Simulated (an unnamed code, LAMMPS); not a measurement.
# Zn2+ FSI- in sulfolane and diethyl carbonate, from a frame at 350 K (184 atoms): geometry optimisation

How does Zn2+ FSI- in sulfolane and diethyl carbonate, from a frame at 350 K (184 atoms) relax, and what do bonds, charges and levels look like afterwards?

Program: the unnamed code. Level of theory: Kohn-Sham DFT, PBE+D4, PAW (set soft_2), plane waves. Results are calculated unless marked as measured.

**1. Set-up**

The cell holds 184 atoms: 45 C, 33 O, 90 H, 9 S, 2 N, 4 F and 1 Zn. Cell: a = 12.065 Å, b = 12.065 Å, c = 12.065 Å, α = 90.0°, β = 90.0°, γ = 90.0°. 5 sulfolane, 5 diethyl carbonate, 1 Zn2+, 2 FSI- placed at random, at 1.53 g/cm³; overlaps pushed apart, then 10 ps at 550 K with divalent ions of Li, Roberts, Chakravorty and Merz (J. Chem. Theory Comput. 9, 2733 (2013)); MMFF94 bonds, angles, torsions, charges and radii (Halgren, J. Comput. Chem. 17, 490 (1996)) in harmonic and 12-6 forms; charges of ions scaled by 0.8. Snapshot after 30 ps at 350 K and fixed volume.

What the set-up can't give: The network of contacts between molecules at the start is that of the classical potential that made the cell. Sampling is at Γ alone, for a cell whose shortest periodic width is 12 Å.

**2. The classical run that made the cell**

A classical potential supplies the starting structure, since it reaches far longer times than DFT.

This step: classical MD, divalent ions of Li, Roberts, Chakravorty and Merz (J. Chem. Theory Comput. 9, 2733 (2013)); MMFF94 bonds, angles, torsions, charges and radii (Halgren, J. Comput. Chem. 17, 490 (1996)) in harmonic and 12-6 forms; charges of ions scaled by 0.8 (LAMMPS 22 Jul 2025 - Update 4).

in.lmp

```
# Zn2+ FSI- in sulfolane and diethyl carbonate
units real
atom_style full
boundary p p p
bond_style harmonic
angle_style harmonic
dihedral_style opls
improper_style harmonic
special_bonds lj 0 0 0.5 coul 0 0 0.75
read_data data.lmp
neigh_modify delay 0 every 1 check yes one 4000
comm_modify cutoff 12.0
timestep 0.5
thermo_style custom step time temp pe press density
thermo_modify norm yes
# push overlapping molecules apart
pair_style soft 2.6
pair_coeff * * 0.0
variable a equal ramp(1,60)
fix ad all adapt 1 pair soft a * * v_a
velocity all create 550 773786 mom yes dist gaussian
fix lim all nve/limit 0.03
fix lan all langevin 550 550 50 773787 zero yes
thermo 1000
run 3000 post no
unfix ad
pair_style lj/cut/coul/long 9.0
pair_modify mix arithmetic tail yes
pair_coeff 1 1 0.0678 3.3680   # C
pair_coeff 2 2 0.0763 3.0430   # O
pair_coeff 3 3 0.0678 3.4070   # C
pair_coeff 4 4 0.0763 2.9870   # O
pair_coeff 5 5 0.0216 2.5400   # H
pair_coeff 6 6 0.0763 3.0960   # O
# [... 22 lines left out ...]
compute msd all msd com yes
thermo 7500
fix md all nvt temp 350 350 100
run 30000 post no
print "== T350: mean square displacement over the hold $(c_msd[4]:%.2f) A^2"
unfix md
uncompute msd
write_dump all custom T350.dump id type xs ys zs modify sort id
```

Run with:

```console
$ lmp -in in.lmp -log none -nocite
```

Numbers of over 12 decimals in the logs are rounded to 6 here.

Output:

```text
LAMMPS (22 Jul 2025 - Update 4)
Reading data file ...
  orthogonal box = (0 0 0) to (12.06499 12.06499 12.06499)
  184 atoms
  orthogonal box = (0 0 0) to (12.06499 12.06499 12.06499)
  176 bonds
  321 angles
  357 dihedrals
  5 impropers
   Step          Time           Temp          PotEng         Press         Density
         0   0              550            0.5969162      1473.3191      1.5290005
      1000   500            522.04124      2.279196       44696.692      1.5290005
      2000   1000           509.34591      2.3457255      52647.424      1.5290005
      3000   1500           472.05191      2.3151501      58809.223      1.5290005
PPPM initialization ...
  G vector (1/distance) = 0.30642115
  grid = 8 8 8
  estimated relative force accuracy = 2.1389158e-05
   Step          Time           Temp          PotEng         Press         Density
      3000   1500           472.05191     -0.20379912     34584.748      1.5290005
      3100   1550           472.05191     -2.9767579      22546.68       1.5290005
      3200   1600           472.05191     -3.5718453      18406.187      1.5290005
      3300   1650           472.05191     -3.690795       20928.657      1.5290005
[... 10 lines left out ...]
WARNING: Bond/angle/dihedral extent > half of periodic box length
WARNING: Bond/angle/dihedral extent > half of periodic box length
   Step          Time           Temp          PotEng         Press         Density
      2000   1000           497.88475     -2.5079187      21040.4        1.5290005
[... 5 lines left out ...]
WARNING: Bond/angle/dihedral extent > half of periodic box length
WARNING: Bond/angle/dihedral extent > half of periodic box length
   Step          Time           Temp          PotEng         Press         Density
[... 4 lines left out ...]
WARNING: Bond/angle/dihedral extent > half of periodic box length
WARNING: Bond/angle/dihedral extent > half of periodic box length
   Step          Time           Temp          PotEng         Press         Density
[... 2 lines left out ...]
     30000   29000          346.69225     -3.218548       8781.7249      1.5290005
     37500   36500          329.4791      -3.273481       12993.789      1.5290005
     45000   44000          349.99404     -3.2076881      18535.039      1.5290005
     47000   46000          365.96796     -3.2408064      18939.833      1.5290005
== T350: mean square displacement over the hold 3.53 A^2
```

The input also reads data.lmp (atoms, bonds and types; not printed here).

**3. Single point at the start**

The forces at the start show how far the geometry lies from a minimum of this functional.

input.yaml

```yaml
crystal:
  lattice:
    - [12.06499, 0.0, 0.0]
    - [0.0, 12.06499, 0.0]
    - [0.0, 0.0, 12.06499]
  atoms:
    - { symbol: C, position: [0.43171, 0.97646, 0.75961] }
    - { symbol: C, position: [0.51726, 0.8889, 0.79434] }
    - { symbol: O, position: [0.6306, 0.93905, 0.79639] }
    - { symbol: C, position: [0.66143, 0.95236, 0.89824] }
    - { symbol: O, position: [0.61173, 0.94413, 0.98626] }
    - { symbol: O, position: [0.76837, 0.98385, 0.90667] }
    - { symbol: C, position: [0.8058, 0.99019, 0.01515] }
    - { symbol: C, position: [0.82516, 0.88038, 0.07447] }
    - { symbol: H, position: [0.42295, 0.02949, 0.82896] }
    - { symbol: H, position: [0.35901, 0.93662, 0.74815] }
    - { symbol: H, position: [0.45742, 0.0255, 0.6876] }
    - { symbol: H, position: [0.51838, 0.8279, 0.72466] }
    - { symbol: H, position: [0.49969, 0.841, 0.86855] }
    - { symbol: H, position: [0.88841, 0.03217, 0.01695] }
    - { symbol: H, position: [0.75283, 0.0497, 0.0559] }
    - { symbol: H, position: [0.7488, 0.83047, 0.07742] }
    - { symbol: H, position: [0.8688, 0.88233, 0.15265] }
    - { symbol: H, position: [0.88454, 0.83937, 0.01454] }
    - { symbol: C, position: [0.00137, 0.62208, 0.51022] }
    - { symbol: C, position: [0.97142, 0.50126, 0.49307] }
    - { symbol: O, position: [0.86357, 0.50264, 0.44363] }
    - { symbol: C, position: [0.86862, 0.5091, 0.32609] }
    - { symbol: O, position: [0.94909, 0.51169, 0.26885] }
    - { symbol: O, position: [0.76573, 0.49918, 0.29121] }
    - { symbol: C, position: [0.75244, 0.48387, 0.17431] }
    - { symbol: C, position: [0.79325, 0.57492, 0.10258] }
    - { symbol: H, position: [0.92782, 0.65145, 0.55723] }
    - { symbol: H, position: [0.00231, 0.67712, 0.44104] }
    - { symbol: H, position: [0.08542, 0.62912, 0.54813] }
    - { symbol: H, position: [0.96509, 0.46579, 0.58125] }
    - { symbol: H, position: [0.0312, 0.45152, 0.44695] }
    - { symbol: H, position: [0.81023, 0.41422, 0.16244] }
    [... 146 atom lines left out ...]
    - { symbol: F, position: [0.81689, 0.2532, 0.25566] }
    - { symbol: S, position: [0.01156, 0.00801, 0.32975] }
    - { symbol: O, position: [0.99864, 0.88832, 0.34971] }
    - { symbol: O, position: [0.12033, 0.04743, 0.29538] }
    - { symbol: F, position: [0.01313, 0.05081, 0.45823] }
    - { symbol: Zn, position: [0.27431, 0.06609, 0.27925] }
kpoints:
  mp_grid: { grid: [1, 1, 1] }
hamiltonian:
  xc: pbe
  dispersion: d4
scf:
  occupations: { method: fixed }
output:
  forces: true
  stress: true
  populations: intrinsic
  dos:
    method: { smearing: { sigma: 0.1 } }
    de: 0.1
    projected: { site_lists: { C: [C], F: [F], H: [H], "N": ["N"], O: [O] } }
  eigenvalues: true
```

Run with:

```console
$ dft run input.yaml --threads 4 --pin off --max-ram 8192MiB --backend cpu --events-out ev --progress --plain --runs-dir out
```

Output:

```text
Engine: dft, x86_64-unknown-linux-gnu
Pseudopotentials: kind: paw
Pseudopotential: C, paw, valence charge 4, recommended cutoff 420 eV (normal), C.paw
Pseudopotential: O, paw, valence charge 6, recommended cutoff 420 eV (normal), O.paw
Pseudopotential: H, paw, valence charge 1, recommended cutoff 420 eV (normal), H.paw
Pseudopotential: S, paw, valence charge 6, recommended cutoff 420 eV (normal), S.paw
Pseudopotential: N, paw, valence charge 5, recommended cutoff 420 eV (normal), N.paw
Pseudopotential: F, paw, valence charge 7, recommended cutoff 420 eV (normal), F.paw
Pseudopotential: Zn, paw, valence charge 12, recommended cutoff 420 eV (normal), Zn.paw
[... 5 lines on functional and potentials left out ...]
Crystal: 184 atoms, lattice volume = 1756.228 Å³
Basis set: ecut = 420 eV, 34457 PW (Γ), exchange–correlation on 162×162×162 points (8 copies of the dense FFT grid, shifted against one another)
Bands: 470, of which v1, the nominal top of the filled ones, is band 286 counted from 1 (285 counted from 0)
Symmetry: 1 space group operations
Space group: P1 (ITA 1), of the structure as read, at distance tolerance 1.2e-4 Å
k-points: 1
[... 15 lines on functional and potentials left out ...]
Initial density: superposition of atomic densities (neutral atoms: chi_scale 0, normalization atom), corrected by the library's trained network
Initial wavefunctions: pseudopotential atomic-orbital guess
Functional: x = pbe(κ = 0.804, μ = 0.219515), c = pbe(β = 0.066725)
SCF iter   1: F=—  HF=-46878.488044 eV  |F-HF|=—  |Δ(HF+E_count)|=         —  Δρ=6.22e-3  dr2=9.72e-1  ethr=1.77e-3  ⟨swp⟩=5.0  Hψ=1873  notcnv=0  defer=179
preconditioner: auto → Resta (q_TF=auto, 2.263 Å⁻¹)  ε∞=2.6  [insulator: Δε(μ)=4.518 eV  Ē_g=16.503 eV  n_scr=340 (ndim 8)  ℏωp=21.0 eV  f_vac=0.184  ε∞_Penn≈2.6]
SCF iter   2: F=—  HF=-46878.200484 eV  |F-HF|=—  |Δ(HF+E_count)|=   2.88e-1  Δρ=3.26e-3  dr2=2.05e-1  ethr=1.70e-4  ⟨swp⟩=2.0  Hψ=797  notcnv=0  defer=182
SCF iter   3: F=—  HF=-46878.180158 eV  |F-HF|=—  |Δ(HF+E_count)|=   2.03e-2  Δρ=1.47e-3  dr2=6.26e-2  ethr=3.58e-5  ⟨swp⟩=2.0  Hψ=566  notcnv=0  defer=182
SCF iter   4: F=—  HF=-46878.167826 eV  |F-HF|=—  |Δ(HF+E_count)|=   1.23e-2  Δρ=5.44e-4  dr2=7.02e-3  ethr=1.09e-5  ⟨swp⟩=2.0  Hψ=566  notcnv=0  defer=182
SCF iter   5: F=—  HF=-46878.166861 eV  |F-HF|=—  |Δ(HF+E_count)|=   9.64e-4  Δρ=3.83e-4  dr2=2.48e-3  ethr=1.23e-6  ⟨swp⟩=2.0  Hψ=822  notcnv=0  defer=182
SCF iter   6: F=—  HF=-46878.166426 eV  |F-HF|=—  |Δ(HF+E_count)|=   4.35e-4  Δρ=1.19e-4  dr2=2.35e-4  ethr=4.34e-7  ⟨swp⟩=2.0  Hψ=569  notcnv=0  defer=182
SCF iter   7: F=—  HF=-46878.166425 eV  |F-HF|=—  |Δ(HF+E_count)|=   1.28e-6  Δρ=3.50e-5  dr2=2.13e-5  ethr=4.12e-8  ⟨swp⟩=2.0  Hψ=564  notcnv=0  defer=182
SCF iter   8: F=—  HF=-46878.170052 eV  |F-HF|=—  |Δ(HF+E_count)|=   3.63e-3  Δρ=1.92e-5  dr2=5.38e-6  ethr=3.73e-9  ⟨swp⟩=2.0  Hψ=574  notcnv=0  defer=180
SCF iter   9: F=—  HF=-46878.170052 eV  |F-HF|=—  |Δ(HF+E_count)|=   4.41e-7  Δρ=6.44e-6  dr2=6.21e-7  ethr=9.40e-10  ⟨swp⟩=2.0  Hψ=572  notcnv=0  defer=180
SCF iter  10: F=—  HF=-46878.170052 eV  |F-HF|=—  |Δ(HF+E_count)|=   2.37e-7  Δρ=2.84e-6  dr2=1.29e-7  ethr=1.09e-10  ⟨swp⟩=2.0  Hψ=569  notcnv=0  defer=180
SCF iter  11: F=-46878.170052 eV  HF=-46878.170052 eV  |F-HF|=2.62e-9  |Δ(HF+E_count)|=   2.25e-8  Δρ=8.90e-7  dr2=1.39e-8  ethr=1.75e-11  ⟨swp⟩=17.0  Hψ=3258  notcnv=0
SCF 1 converged in 11 iterations: F = -46878.170052 eV  dr2 = 1.39e-8
  greatest PAW one-centre occupation: 0.992 electrons in one spin orbital (limit 2), on the Zn atom at site 183 (counted from 0), in its partial waves of l = 2
SCF converged after 11 iterations
Free energy (F): -46878.170052 eV
Harris-Foulkes:  -46878.170052 eV  (|F-HF|=2.62e-9)
Internal energy: -46878.170052 eV  (E = F + TS)
E sigma→0 (E₀):  -46878.170052 eV
Fermi energy:    0.241895 eV
--- Per-component energies (eV) ---
  E_band       = -4076.758021
  E_kinetic    = 13507.900193
  E_local      = -48071.093549  (includes V_loc(G=0)·N_el)
  E_nonlocal   = 4220.593886
  E_hartree    = 18429.990972
  E_xc         = -6879.655795
  E_vxc        = -8259.268132  (∫ρ·V_xc dr)
  E_paw        = -18055.741048  (= ΣΔE_a)
  E_vpaw       = -2334.838142  (= ΣTr[D̂ρ^β])
  E_aug_tail   = -0.035795  (compensation charges beyond the density's cutoff)
  E_ewald      = -10018.053648
  E_disp       = -12.075267  (pairwise vdW)
  E_smearing   = -0.000000  (= −TS)
  E_closure    = -0.000000  (closes the sum)
  Σ components = -46878.170052   (vs F -46878.170052, Δ=0.00e0)
--- Forces (eV/Å), atoms counted from 1 ---
  atom   1  C      3.64334964     0.60733284     1.04213030
  atom   2  C     -0.15891119    -0.16751675    -2.79390357
  atom   3  O     -1.50791723    -0.85036231    -0.61847817
  atom   4  C      1.33613253     0.79860591     3.18083129
  atom   5  O     -1.69909754    -0.60679334    -0.70849505
  atom   6  O      0.64002772    -0.54280484    -2.59256923
  atom   7  C      1.86486591     1.50407449     2.37073557
  atom   8  C      0.15263714    -0.79578318    -2.35494463
  atom   9  H     -0.40752567     1.20946825     0.96446770
  atom  10  H     -3.07073760    -1.40060497    -0.83723117
  atom  11  H     -0.04080760    -0.38156199    -0.07598139
  atom  12  H      0.50201719     0.35405024     0.49428777
  atom  13  H      0.06044264     0.41434697     0.37665255
  atom  14  H     -0.53312804    -0.23765722    -0.65284552
[...]
atom 183  F      0.07392069    -0.09246171     0.07055727
  atom 184  Zn    -0.36131281    -0.82579219    -0.35168873
  max |Σ_I F_I| component: 4.00e-5 eV/Å
--- Stress (GPa, compression-positive) ---
        6.956464       1.069400       0.174690
        1.069400       4.291331       1.051412
        0.174691       1.051413       3.757139
  P = ⅓ Tr σ = 5.0016 GPa (50.016 kbar)
--- Band table (eV) ---
  k-point 0: bands = ["-25.4997", "-25.2434", "-25.2278", "-24.7534", [... 454 levels ...], "12.7196", "12.7824", "12.8385", "12.8491", "12.8930", "12.9039", "12.9773", "13.0006", "13.0267", "13.0521", "13.1148", "13.1302"]
--- intrinsic populations: 184 sites ---
  site symbol       q [e]
     0      C      4.5500
     1      C      4.1195
     2      O      6.3066
[...]
183     Zn     10.4294
  spilling = 0.000000 (of n_electrons = 572.000000)
```

Wall time 18 s (4 threads of Intel Xeon 6975P-C (Granite Rapids), shared host); peak memory 2.7 GiB; 69 s of CPU time.

The column dr2 measures how far the density is from self-consistency, as an energy; F and HF (Harris–Foulkes) agree once it is small.

Read from the output:

```
free energy                                      : -46878.1701 eV
free energy per atom                             : -254.7727 eV/atom
SCF cycles                                       : 11
pressure                                         : 5.002 GPa
r.m.s. force component                           : 1.026 eV/Å
longest force                                    : 5.429 eV/Å
Fermi energy                                     : 0.2419 eV
gap (highest filled to lowest empty level) : 4.37 eV
```

The r.m.s. force component of 1.0 eV/Å and the pressure of 5.0 GPa set the starting point.

Neighbours are counted within 1.34 Å (H-C), 1.85 Å (C-C), 1.73 Å (C-O), 2.21 Å (C-S), 1.88 Å (O-S), 2.50 Å (O-Zn), 1.98 Å (S-F), 2.02 Å (S-N).

Length of the force by element and coordination:

```
element  coordination  atoms  mean length of the force (eV/Å)  spread  least   most
      C           all     45                             2.15    1.00  0.226   4.81
      C             3      5                             2.59    1.02   1.43   3.96
      C             4     40                             2.10   0.986  0.226   4.81
      F           all      4                            0.987   0.581  0.138   1.76
      H           all     90                             1.04   0.674  0.230   3.96
      N           all      2                             1.87   0.817   1.06   2.69
      O           all     33                             1.67   0.880  0.112   5.43
      O             1     17                             1.37   0.574  0.112   2.27
      O             2     16                             1.99    1.02  0.902   5.43
      S           all      9                             2.35   0.900   1.47   3.88
     Zn           all      1                            0.968       0  0.968  0.968
```

(Continued in part 2 of 4.)

[Logs are printed without paths, hosts, clocks, repeated set-up lines and the standing remarks that a program may print on its own settings, such as how far it seeks lower states.]

[Hosts, paths, dates, database ids (printed as entryN), source tags and the programs' standing remarks are cut or masked in the printed files.]

[The MMFF94 radii named for the starting cell were scaled by 0.96; in molecules described by MMFF94, hydrogen bound to N, O or S took a small fixed 12-6 site in their place.]
